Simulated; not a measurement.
## Charge state −1 of V_O-V_Mg in MgO (Fm-3m)

One charge state (−1) of a complex in MgO (Fm-3m), run in a cell of 54 host atoms with 1 O and 1 Mg taken out.

Program: an electronic-structure code. Level of theory: plane-wave PAW DFT, r2SCAN; relaxation and single points of a defect supercell at fixed charge in a uniform background. Results are calculated unless marked as measured.

## Step 1: Starting point

The cell holds 52 atoms: 26 Mg and 26 O. Cell: a = 8.925 Å, b = 8.925 Å, c = 8.925 Å, α = 60.0°, β = 60.0°, γ = 60.0°. It derives from MgO (space group Fm-3m). Nearest the centre at fractional (0.417, 0.583, 0.583): Mg28 at 2.35 Å, Mg32 at 2.35 Å, O12 at 2.35 Å, Mg45 at 2.35 Å, Mg49 at 2.35 Å, O29 at 2.35 Å, O16 at 2.35 Å, O33 at 2.35 Å. The cell carries charge −1.

Screening for the image-charge correction: ε∞ = 3.24, ε0 = 10.37, from a response run on this crystal (DFPT, PBEsol) at that run's own cell.

The cell's shortest repeat is 8.9 Å.

Spin is on, and the cell's moment is fixed at 1 μB.

## Step 2: Relaxing the atoms, r2SCAN

Each atom starts 0.05 Å or so off its site in a random direction: a symmetric start keeps its symmetry, and would miss off-centre moves and Jahn–Teller distortions. Forces are taken at one point at (¼, ¼, ¼). The cell holds 1 electron more than the neutral one, with a uniform background that keeps it neutral on the whole. The electron count is odd, so at least one spin is unpaired; this run locks the moment at 1 μB.

Contents of qm1_M1.relax/input.yaml:

```yaml
crystal:
  lattice:
    - [0.0, 6.31124291, 6.31124291]
    - [6.31124291, 0.0, 6.31124291]
    - [6.31124291, 6.31124291, 0.0]
  atoms:
    - { symbol: Mg, position: [0.0, 0.0, 0.0] }
    - { symbol: O, position: [0.16666667, 0.16666667, 0.16666667] }
    - { symbol: Mg, position: [0.0, 0.0, 0.33333333] }
    - { symbol: O, position: [0.16666667, 0.16666667, 0.5] }
    - { symbol: Mg, position: [0.0, 0.0, 0.66666667] }
    - { symbol: O, position: [0.16666667, 0.16666667, 0.83333333] }
    - { symbol: Mg, position: [0.0, 0.33333333, 0.0] }
    - { symbol: O, position: [0.16666667, 0.5, 0.16666667] }
    - { symbol: Mg, position: [0.0, 0.33333333, 0.33333333] }
    - { symbol: O, position: [0.16666667, 0.5, 0.5] }
    - { symbol: Mg, position: [0.0, 0.33333333, 0.66666667] }
    - { symbol: O, position: [0.16666667, 0.5, 0.83333333] }
    - { symbol: Mg, position: [0.0, 0.66666667, 0.0] }
    - { symbol: O, position: [0.16666667, 0.83333333, 0.16666667] }
    - { symbol: Mg, position: [0.0, 0.66666667, 0.33333333] }
    - { symbol: O, position: [0.16666667, 0.83333333, 0.5] }
    - { symbol: Mg, position: [0.0, 0.66666667, 0.66666667] }
    - { symbol: O, position: [0.16666667, 0.83333333, 0.83333333] }
    - { symbol: Mg, position: [0.33333333, 0.0, 0.0] }
    - { symbol: O, position: [0.5, 0.16666667, 0.16666667] }
    - { symbol: Mg, position: [0.33333333, 0.0, 0.33333333] }
    - { symbol: O, position: [0.5, 0.16666667, 0.5] }
    - { symbol: Mg, position: [0.33333333, 0.0, 0.66666667] }
    - { symbol: O, position: [0.5, 0.16666667, 0.83333333] }
    - { symbol: Mg, position: [0.33333333, 0.33333333, 0.0] }
    - { symbol: O, position: [0.5, 0.5, 0.16666667] }
    - { symbol: Mg, position: [0.33333333, 0.33333333, 0.33333333] }
    - { symbol: Mg, position: [0.33333333, 0.33333333, 0.66666667] }
    - { symbol: O, position: [0.5, 0.5, 0.83333333] }
    - { symbol: Mg, position: [0.33333333, 0.66666667, 0.0] }
    - { symbol: O, position: [0.5, 0.83333333, 0.16666667] }
    - { symbol: Mg, position: [0.33333333, 0.66666667, 0.33333333] }
    - { symbol: O, position: [0.5, 0.83333333, 0.5] }
    - { symbol: O, position: [0.5, 0.83333333, 0.83333333] }
    - { symbol: Mg, position: [0.66666667, 0.0, 0.0] }
    - { symbol: O, position: [0.83333333, 0.16666667, 0.16666667] }
    - { symbol: Mg, position: [0.66666667, 0.0, 0.33333333] }
    - { symbol: O, position: [0.83333333, 0.16666667, 0.5] }
    - { symbol: Mg, position: [0.66666667, 0.0, 0.66666667] }
    - { symbol: O, position: [0.83333333, 0.16666667, 0.83333333] }
    - { symbol: Mg, position: [0.66666667, 0.33333333, 0.0] }
    - { symbol: O, position: [0.83333333, 0.5, 0.16666667] }
    - { symbol: Mg, position: [0.66666667, 0.33333333, 0.33333333] }
    - { symbol: O, position: [0.83333333, 0.5, 0.5] }
    - { symbol: Mg, position: [0.66666667, 0.33333333, 0.66666667] }
    - { symbol: O, position: [0.83333333, 0.5, 0.83333333] }
    - { symbol: Mg, position: [0.66666667, 0.66666667, 0.0] }
    - { symbol: O, position: [0.83333333, 0.83333333, 0.16666667] }
    - { symbol: Mg, position: [0.66666667, 0.66666667, 0.33333333] }
    - { symbol: O, position: [0.83333333, 0.83333333, 0.5] }
    - { symbol: Mg, position: [0.66666667, 0.66666667, 0.66666667] }
    - { symbol: O, position: [0.83333333, 0.83333333, 0.83333333] }
  host:
    repeats: [3, 3, 3]
    atoms:
      - { symbol: Mg, position: [0.0, 0.0, 0.0] }
      - { symbol: O, position: [0.5, 0.5, 0.5] }
total_charge: -1
basis:
  ecutwfc: 500
  xc_grid: 2
hamiltonian:
  xc: r2scan
  pseudopotentials: { kind: paw, paw: { folder: soft_1 } }
kpoints:
  mp_grid: { grid: [1, 1, 1], shift: [0.25, 0.25, 0.25] }
magnetization:
  spin_polarized: true
  initial_magnetization: 1
  spin_locking: { lock_magnetization: hard }
scf:
  occupations: { method: fixed }
  max_iter: 80
output:
  forces: true
  charged_corrections:
    epsilon: 3.24
    static_epsilon: 10.37
    defect_position: [0.416667, 0.583333, 0.583333]
relax:
  f_tol: 0.02
  max_steps: 80
  random_displacement: { amplitude: 0.05, seed: 9586 }
checkpoint:
  write: "../qm1_M1.relax.run"
  compress: false
  write_wavefunctions: true
  write_every: 100000
```

Run with:

```bash
$ dft run input.yaml --threads 4 --pin off --max-ram 7536MiB --backend cpu --events-out ev --progress --plain --runs-dir out
```

Numbers of over 12 decimals in the logs are rounded to 6 here.

Output:

```text
[... repeated set-up lines and file paths are left out, and long positions are rounded to six places ...]
Warning: This run holds its total moment fixed (magnetization.spin_locking.lock_magnetization: hard) and mixes its density by anderson or broyden (scf.mixing.algorithm, typed or taken by auto). [...]
Engine: dft, aarch64-unknown-linux-gnu
Pseudopotentials: kind: paw
Pseudopotential: Mg, paw, valence charge 10, recommended cutoff 500 eV (meta_gga), soft_1/Mg.paw
Pseudopotential: O, paw, valence charge 6, recommended cutoff 500 eV (meta_gga), soft_1/O.paw
Functional definition: r2SCAN
  parameter k0 = 0.174
  parameter k1 = 0.065
  parameter a1 = 4.9479
  exchange = r2scan_x(k0 = k0, k1 = k1, a1 = a1)
  correlation = r2scan_c
Crystal: 52 atoms, lattice volume = 502.776 Å³
Basis set: ecut = 500 eV, 12675 PW (Γ), exchange–correlation on 144×144×144 points (8 copies of the dense FFT grid, shifted against one another)
Bands: 261, of which v1, the nominal top of the filled ones, is band 209 counted from 1 (208 counted from 0)
Symmetry: 1 space group operations
k-points: 1
Non-local potential: Mg, projectors of the file, l = 0: 3, l = 1: 2, l = 2: 1
Non-local potential: O, projectors of the file, l = 0: 2, l = 1: 2, l = 2: 1
PAW form: soft (Blöchl's): semilocal exchange-correlation on the pseudo side does not see the compensation charge
PAW frozen core: Mg, regenerated for the run's functional (the file was generated under x = pbe(κ = 0.804, μ = 0.219515), c = pbe(β = 0.066725))
PAW frozen core: O, regenerated for the run's functional (the file was generated under x = pbe(κ = 0.804, μ = 0.219515), c = pbe(β = 0.066725))
PAW one-centre angular grid: Mg, 302 points (default); XC on 224 Gauss nodes
PAW one-centre angular grid: O, 302 points (default); XC on 160 Gauss nodes
Initial density: superposition of atomic densities (chi_scale 0.1, normalization cell, long waves kept (reshape's long-wave potential 0.28 eV rms))
Starting moments: Σ|m| = 1 μB on 52 of 52 sites
Initial wavefunctions: pseudopotential atomic-orbital guess
Functional: x = r2scan, c = r2scan; τ floored in thin density (d = 2e-4 eV/Å³)
SCF iter   1: F=—  HF=-64928.051386 eV  |F-HF|=—  |Δ(HF+E_count)|=         —  Δρ=3.85e-2 (↑3.48e-2 ↓3.85e-2)  dr2=1.42e1  dr2_τ=4.39e-1  dr2_m=8.82e-2  M=1.000 μB ∫|m|=1.056 μB  β_m=1.20  ethr=3.10e-3  ⟨swp⟩=5.0  Hψ=1516  notcnv=0  defer=98
preconditioner: auto → Resta (q_TF=auto, 2.645 Å⁻¹)  ε∞=3.0  [insulator: Δε(μ)=1.436 eV  Ē_g=16.756 eV  n_scr=168 (ndim 8)  ℏωp=23.9 eV  f_vac=0.003  ε∞_Penn≈3.0]
spin=Collinear: Resta preconditioning applied to the charge; magnetization (m = ρ↑ − ρ↓) channel mixes plain (no charge-response kernel on spin).
SCF iter   2: F=—  HF=-64934.688604 eV  |F-HF|=—  |Δ(HF+E_count)|=    6.64e0  Δρ=2.59e-2 (↑2.59e-2 ↓2.53e-2)  dr2=7.64e0  dr2_τ=8.26e-2  dr2_m=1.69e-3  M=1.000 μB ∫|m|=1.123 μB  β_m=1.20  ethr=3.10e-3  ⟨swp⟩=3.5  Hψ=827  notcnv=0  defer=100  κ⁻¹=1.0e0(r=1)
SCF iter   3: F=—  HF=-64938.243046 eV  |F-HF|=—  |Δ(HF+E_count)|=    3.55e0  Δρ=9.50e-3 (↑8.85e-3 ↓9.50e-3)  dr2=1.10e0  dr2_τ=3.11e-2  dr2_m=5.34e-3  M=1.000 μB ∫|m|=1.095 μB  β_m=1.20  ethr=1.83e-3  ⟨swp⟩=2.0  Hψ=858  notcnv=0  defer=99  κ⁻¹=1.3e-1(r=2)
SCF iter   4: F=—  HF=-64939.262875 eV  |F-HF|=—  |Δ(HF+E_count)|=    1.02e0  Δρ=4.05e-3 (↑3.90e-3 ↓4.05e-3)  dr2=1.28e-1  dr2_τ=2.74e-3  dr2_m=1.03e-3  M=1.000 μB ∫|m|=1.085 μB  β_m=1.20  ethr=2.64e-4  ⟨swp⟩=3.5  Hψ=801  notcnv=0  defer=101  κ⁻¹=1.0e-2(r=3)
SCF iter   5: F=—  HF=-64939.295984 eV  |F-HF|=—  |Δ(HF+E_count)|=   3.31e-2  Δρ=1.85e-3 (↑1.85e-3 ↓1.71e-3)  dr2=2.83e-2  dr2_τ=5.20e-4  dr2_m=6.53e-4  M=1.000 μB ∫|m|=1.082 μB  β_m=1.20  ethr=3.07e-5  ⟨swp⟩=2.5  Hψ=847  notcnv=0  defer=101  κ⁻¹=4.3e-3(r=4)
SCF iter   6: F=—  HF=-64939.314223 eV  |F-HF|=—  |Δ(HF+E_count)|=   1.82e-2  Δρ=4.70e-4 (↑4.63e-4 ↓4.70e-4)  dr2=1.94e-3  dr2_τ=6.35e-5  dr2_m=3.67e-5  M=1.000 μB ∫|m|=1.080 μB  β_m=1.20  ethr=6.78e-6  ⟨swp⟩=3.0  Hψ=848  notcnv=0  defer=101  κ⁻¹=3.8e-4(r=5)
SCF iter   7: F=—  HF=-64939.318197 eV  |F-HF|=—  |Δ(HF+E_count)|=   3.97e-3  Δρ=2.96e-4 (↑2.91e-4 ↓2.96e-4)  dr2=6.22e-4  dr2_τ=2.53e-5  dr2_m=4.07e-6  M=1.000 μB ∫|m|=1.081 μB  β_m=1.20  ethr=4.66e-7  ⟨swp⟩=2.0  Hψ=683  notcnv=0  defer=101  κ⁻¹=6.6e-5(r=6)
SCF iter   8: F=—  HF=-64939.319969 eV  |F-HF|=—  |Δ(HF+E_count)|=   1.77e-3  Δρ=1.40e-4 (↑1.40e-4 ↓1.39e-4)  dr2=1.53e-4  dr2_τ=5.66e-6  dr2_m=9.85e-7  M=1.000 μB ∫|m|=1.081 μB  β_m=1.20  ethr=1.49e-7  ⟨swp⟩=2.0  Hψ=844  notcnv=0  defer=101  κ⁻¹=1.2e-5(r=7)
SCF iter   9: F=—  HF=-64939.320298 eV  |F-HF|=—  |Δ(HF+E_count)|=   3.29e-4  Δρ=3.97e-5 (↑3.97e-5 ↓3.78e-5)  dr2=1.66e-5  dr2_τ=3.92e-7  dr2_m=2.61e-7  M=1.000 μB ∫|m|=1.081 μB  β_m=1.20  ethr=3.66e-8  ⟨swp⟩=2.0  Hψ=844  notcnv=0  defer=101  κ⁻¹=3.2e-6(r=8)
SCF iter  10: F=—  HF=-64939.320309 eV  |F-HF|=—  |Δ(HF+E_count)|=   1.13e-5  Δρ=2.09e-5 (↑2.09e-5 ↓2.08e-5)  dr2=3.59e-6  dr2_τ=1.14e-7  dr2_m=3.31e-8  M=1.000 μB ∫|m|=1.081 μB  β_m=1.20  ethr=2.40e-9  ⟨swp⟩=4.0  Hψ=1367  notcnv=0  κ⁻¹=3.7e-7(r=8)
SCF iter  11: F=-64939.320323 eV  HF=-64939.320319 eV  |F-HF|=3.16e-6  |Δ(HF+E_count)|=   1.02e-5  Δρ=1.13e-5 (↑1.13e-5 ↓1.13e-5)  dr2=1.14e-6  dr2_τ=3.78e-8  dr2_m=1.10e-8  M=1.000 μB ∫|m|=1.081 μB  ethr=8.61e-10  ⟨swp⟩=3.5  Hψ=1333  notcnv=0
SCF 1 converged in 11 iterations: F = -64939.320323 eV  dr2 = 1.14e-6
  greatest PAW one-centre occupation: 1.000 electrons in one spin orbital (limit 2), on the Mg atom at site 36 (counted from 0), in its partial waves of l = 0
relax step   1: F+E_penalty+E_count = -64939.32032258 eV  Δ(F+E_penalty+E_count) = +0.000e0 eV  max|allowed force component| = 2.313e0 eV/Å  Δτ_max = 0.0000 Å  (11 SCF iters, dr2 threshold 1.00e-5 eV, accepted)
[... the SCF cycles and remarks between the steps are left out from here to the last step ...]
relax step   2: F+E_penalty+E_count = -64940.94074704 eV  Δ(F+E_penalty+E_count) = -1.620e0 eV  max|allowed force component| = 1.080e0 eV/Å  Δτ_max = 0.1297 Å  (8 SCF iters, dr2 threshold 1.00e-4 eV, accepted)
relax step   3: F+E_penalty+E_count = -64941.38778769 eV  Δ(F+E_penalty+E_count) = -4.470e-1 eV  max|allowed force component| = 2.480e-1 eV/Å  Δτ_max = 0.1026 Å  (8 SCF iters, dr2 threshold 7.30e-5 eV, accepted)
relax step   4: F+E_penalty+E_count = -64941.40711492 eV  Δ(F+E_penalty+E_count) = -1.933e-2 eV  max|allowed force component| = 7.897e-3 eV/Å  Δτ_max = 0.0216 Å  (7 SCF iters, dr2 threshold 3.84e-6 eV, accepted)
iter 1 solved again at ethr=5.78e-11 eV; its pass at ethr=3.10e-3 eV (dr2=2.41e-7 eV) is discarded
SCF iter   1: F=—  HF=-64941.407115 eV  |F-HF|=—  |Δ(HF+E_count)|=         —  Δρ=4.18e-6 (↑4.01e-6 ↓4.18e-6)  dr2=2.40e-7  dr2_τ=4.26e-9  dr2_m=9.60e-9  M=1.000 μB ∫|m|=1.071 μB  β_m=1.20  ethr=5.78e-11  ⟨swp⟩=1.0  Hψ=1272  notcnv=0  defer=96
SCF iter   2: F=—  HF=-64941.407115 eV  |F-HF|=—  |Δ(HF+E_count)|=   8.92e-8  Δρ=2.85e-6 (↑2.79e-6 ↓2.85e-6)  dr2=1.33e-7  dr2_τ=1.88e-9  dr2_m=4.30e-10  M=1.000 μB ∫|m|=1.071 μB  β_m=1.20  ethr=5.76e-11  ⟨swp⟩=2.0  Hψ=541  notcnv=0  defer=96  κ⁻¹=1.0e0(r=1)
SCF iter   3: F=—  HF=-64941.407115 eV  |F-HF|=—  |Δ(HF+E_count)|=   7.23e-8  Δρ=1.43e-6 (↑1.43e-6 ↓1.42e-6)  dr2=3.55e-8  dr2_τ=4.18e-10  dr2_m=1.25e-9  M=1.000 μB ∫|m|=1.071 μB  β_m=1.20  ethr=2.40e-11  ⟨swp⟩=3.5  Hψ=1365  notcnv=0  κ⁻¹=2.9e-1(r=2)
SCF iter   4: F=-64941.407115 eV  HF=-64941.407115 eV  |F-HF|=4.22e-10  |Δ(HF+E_count)|=   2.61e-8  Δρ=5.42e-7 (↑5.42e-7 ↓4.90e-7)  dr2=5.14e-9  dr2_τ=4.10e-11  dr2_m=6.21e-11  M=1.000 μB ∫|m|=1.071 μB  ethr=8.51e-12  ⟨swp⟩=3.0  Hψ=1343  notcnv=0
SCF 5 converged in 4 iterations: F = -64941.407115 eV  dr2 = 5.14e-9
relax step   5: F+E_penalty+E_count = -64941.40711497 eV  Δ(F+E_penalty+E_count) = -5.180e-8 eV  max|allowed force component| = 7.858e-3 eV/Å  Δτ_max = 0.0000 Å  (4 SCF iters, accepted)
NSCF: frozen V_eff on 1 k-points
the band table was solved once a step of the walk had ended and its energy, with any forces and stress, was formed, with the checks that follow a solve (2266 applications of the Hamiltonian). They found nothing against the state; [...]
iter 1 solved again at ethr=1.20e-12 eV; its pass at ethr=3.10e-3 eV (dr2=5.02e-9 eV) is discarded
SCF iter   1: F=—  HF=-64941.407115 eV  |F-HF|=—  |Δ(HF+E_count)|=         —  Δρ=5.42e-7 (↑5.42e-7 ↓4.92e-7)  dr2=5.15e-9  dr2_τ=4.10e-11  dr2_m=6.21e-11  M=1.000 μB ∫|m|=1.071 μB  β_m=1.20  ethr=1.20e-12  ⟨swp⟩=2.5  Hψ=1813  notcnv=0
SCF iter   2: F=-64941.407115 eV  HF=-64941.407115 eV  |F-HF|=4.22e-10  |Δ(HF+E_count)|=  6.18e-10  Δρ=3.65e-7 (↑3.59e-7 ↓3.65e-7)  dr2=3.00e-9  dr2_τ=1.64e-11  dr2_m=2.90e-12  M=1.000 μB ∫|m|=1.071 μB  ethr=1.20e-12  ⟨swp⟩=2.0  Hψ=947  notcnv=0
SCF 6 converged in 2 iterations: F = -64941.407115 eV  dr2 = 3.00e-9
NSCF: frozen V_eff on 1 k-points
the band table was solved once a step of the walk had ended and its energy, with any forces and stress, was formed, with the checks that follow a solve (1567 applications of the Hamiltonian). They found nothing against the state; [...]
SCF converged after 2 iterations
Stability not checked: this state was not tested for a lower state beside it, because the mixer in use, unlike msr1, does not test its closes by its own steps (another_mixer; see scf.mixing.algorithm and scf.lower_state_search)
Magnetization: 1.0000 μB (209.0000 up, 208.0000 down)
Absolute magnetization: 1.0636 μB (∫|ρ↑−ρ↓|, with the PAW one-centre terms)
Spin contamination: 0.0019 ħ² per cell (⟨S²⟩ above its minimum at these occupations)
Per-site moments (μB) at R_I (Å): [(2.541376511972607e-5, 0.818130), (0.000430869, 0.864754), (0.000712225, 0.819499), [... 49 left out ...]
Free energy (F): -64941.407115 eV
Harris-Foulkes:  -64941.407115 eV  (|F-HF|=4.22e-10)
Internal energy: -64941.407115 eV  (E = F + TS)
E sigma→0 (E₀):  -64941.407115 eV
Fermi energy:    9.417644 (↑ 9.417644, ↓ 7.364838) eV
--- Per-component energies (eV) ---
  E_band       = -8336.931013
  E_kinetic    = 6369.096626
  E_local      = -46178.466681  (includes V_loc(G=0)·N_el)
  E_nonlocal   = 6416.366923
  E_hartree    = 15602.618632
  E_xc         = -2572.935829
  E_vxc        = -3706.671151  (∫ρ·V_xc dr)
  E_paw        = -12199.407267  (= ΣΔE_a)
  E_vpaw       = -2679.458845  (= ΣTr[D̂ρ^β])
  E_aug_tail   = 0.006944  (compensation charges beyond the density's cutoff)
  E_vtau       = 236.959065  (kinetic-family band-sum trace: ∫τ·v_τ [+ j·A + Jᵃ·Aᵃ] dr)
  E_ewald      = -32377.174584
  E_core_change = -1.511879  (= ΣΔE_core)
  E_smearing   = -0.000000  (= −TS)
  E_closure    = 0.000000  (closes the sum)
  E_deformation_potential = -17.658951  (in the stress; not in F)
  Σ components = -64941.407115   (vs F -64941.407115, Δ=0.00e0)
--- Forces (eV/Å), atoms counted from 1 ---
  atom   1  Mg    -0.00127589     0.00193522     0.00037847
  atom   2  O     -0.00080434     0.00077993    -0.00083757
  [... 7 atoms left out ...]
  atom  10  O     -0.00023021     0.00095870     0.00001722
  [... 1 atom left out ...]
  atom  12  O     -0.00165205    -0.00344419     0.00121147
  [... 3 atoms left out ...]
  atom  16  O      0.00040828    -0.00101340    -0.00200271
  [... 8 atoms left out ...]
  atom  25  Mg     0.00173411     0.00102018    -0.00239837
  [... 2 atoms left out ...]
  atom  28  Mg    -0.00089354     0.00232350     0.00004776
  atom  29  O     -0.00227274     0.00089644     0.00601260
  [... 2 atoms left out ...]
  atom  32  Mg    -0.00238569    -0.00227525    -0.00065043
  atom  33  O      0.00091253     0.00293395     0.00237126
  [... 11 atoms left out ...]
  atom  45  Mg    -0.00401114     0.00195996    -0.00175326
  [... 3 atoms left out ...]
  atom  49  Mg    -0.00278750     0.00070520     0.00127490
  [... 3 atoms left out ...]
  max |Σ_I F_I| component: 2.17e-2 eV/Å
--- Charged-cell corrections in eV (Makov–Payne, q = -1.000 e, ε = 10.370) ---
  F (periodic)     = -64941.407115  (uncorrected; the corrections below are reported, never added to it)
  E_corr1          = +0.252188  (monopole, q²α_M/2εL)
  F Makov-Payne    = -64941.154927  (F + E_corr1; no measured alignment; for a localised charge, not one spread in a band: unchecked)
  no potential alignment in this run, which stands beside a crystal: run the host's input off dft write-host-input, and read the two finished runs by dft place-levels (neither reads a slab, a wire or a sheet, whose cell leaves a vacuum)
--- Band table (eV) ---
  k-point 0 ↑: bands = ["-68.0499", "-68.0188", "-68.0179", "-68.0147", [... 253 left out ...] "20.7519", "20.8103", "20.8540", "20.8989"]
  k-point 0 ↓: bands = ["-68.0387", "-68.0102", "-68.0094", "-68.0059", [... 253 left out ...] "20.7722", "20.8259", "20.8629", "20.9114"]
--- Relaxed structure (5 steps of the walk, 5 accepted, 0 SCFs on fresh bases) ---
  F+E_penalty+E_count = -64941.40711497 eV   max|allowed force component| = 7.858e-3 eV/Å
  atoms:
    - { symbol: Mg, position: [0.001189, -0.001459, -0.000157] }
    - { symbol: O, position: [0.167109, 0.165589, 0.166856] }
    [... 7 atoms left out ...]
    - { symbol: O, position: [0.169228, 0.498590, 0.499890] }
    [... 1 atom left out ...]
    - { symbol: O, position: [0.158596, 0.487635, 0.842371] }
    [... 3 atoms left out ...]
    - { symbol: O, position: [0.158609, 0.841077, 0.488918] }
    [... 8 atoms left out ...]
    - { symbol: Mg, position: [0.334165, 0.340383, -0.008029] }
    [... 2 atoms left out ...]
    - { symbol: Mg, position: [0.323934, 0.329285, 0.676988] }
    - { symbol: O, position: [0.512160, 0.487628, 0.842598] }
    [... 2 atoms left out ...]
    - { symbol: Mg, position: [0.323967, 0.675689, 0.330599] }
    - { symbol: O, position: [0.512196, 0.841289, 0.488896] }
    [... 11 atoms left out ...]
    - { symbol: Mg, position: [0.670235, 0.329508, 0.677128] }
    [... 3 atoms left out ...]
    - { symbol: Mg, position: [0.670267, 0.675846, 0.330749] }
    [... 3 atoms left out ...]
```

Elapsed: 2.5 min, on 4 threads of Arm Neoverse V1, shared host; peak memory 2.3 GiB; 9.7 min of CPU time.

Step by step:

```csv
step,energy less that of the first step (eV),largest force component (eV/Å)
1,0.0000,2.3130
2,-1.6204,1.0804
3,-2.0675,0.2480
4,-2.0868,0.0079
5,-2.0868,0.0079
```

The atoms that moved most (Å, from the sites as typed, ahead of the random displacement, the mean shift of all atoms taken out):

```
atom      dx      dy      dz  length
 O33  -0.015   0.001   0.129   0.130
 O29  -0.015   0.129   0.000   0.130
 O12  -0.016   0.000  -0.127   0.128
 O16  -0.016  -0.127   0.000   0.128
 O18   0.115   0.001   0.001   0.115
Mg30  -0.071  -0.072  -0.001   0.101
Mg23  -0.070  -0.001  -0.072   0.101
Mg13  -0.070   0.000   0.072   0.100
```

The largest force component ends at 0.0079 eV/Å, within the tolerance of 0.02 eV/Å. The energy fell by 2.09 eV, counted from the randomly displaced start.

The atoms nearest to the centre after the run:

| atom | distance (Å) |
| --- | --- |
| Mg32 | 2.404 |
| Mg49 | 2.407 |
| Mg28 | 2.411 |
| Mg45 | 2.414 |
| O16 | 2.452 |
| O33 | 2.458 |
| O12 | 2.459 |
| O29 | 2.465 |

(Part 1 of 2 ends here.)

[Logs are printed without paths, hosts, clocks, repeated set-up lines and the standing remarks that a program may print on its own settings, such as how far it seeks lower states.]

[Hosts, paths, dates, database ids (printed as entryN), source tags and the programs' standing remarks are cut or masked in the printed files.]

[A defect's name tells the site on which it was built; relaxed atoms can leave that site.]

[For some hosts the program warned that the k-mesh of the response run may be too coarse for force constants and the static dielectric constant; such warnings are not shown here.]
